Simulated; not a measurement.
SnPbS2 sheet (Pm):

```
CELL_PARAMETERS angstrom
4.28152 0.00000 0.00000
0.00000 4.17096 0.00000
0.00000 0.00000 29.72641
ATOMIC_POSITIONS crystal
Pb 0.03497 0.00000 0.36645
Sn 0.50977 0.50000 0.27132
S 0.08509 0.00000 0.27691
S 0.56836 0.50000 0.35863
```

Problem. How large are the leading components of χ(2) far below the gap, by density functional theory with PBE, without spin-orbit coupling?

Solution. By program:

| component | unnamed code, PBE, with local fields (nm·pm/V) |
| --- | --- |
| xxx | 126.7 |
| xxz | 9.3 |
| xyy | 160.8 |
| yyz | 9.3 |

Sizes are given without sign. The space group Pm has no centre of inversion. A semilocal gap that is too small makes χ(2) too large.

Cells made by substitution are models, which may or may not match a known phase.

Wall times of the underlying runs (PBE, SnPbS2, 4 atoms, k-mesh 6×7×1, cutoff 420 eV), all on 4 threads of Intel Xeon 6975P-C (Granite Rapids), shared host:

| run | wall time |
| --- | --- |
| cell relaxation | 31 s |
| SCF and bands | 15 s |
| dielectric response | 10 min |

[Logs are printed without paths, hosts, clocks, repeated set-up lines and the standing remarks that a program may print on its own settings, such as how far it seeks lower states.]
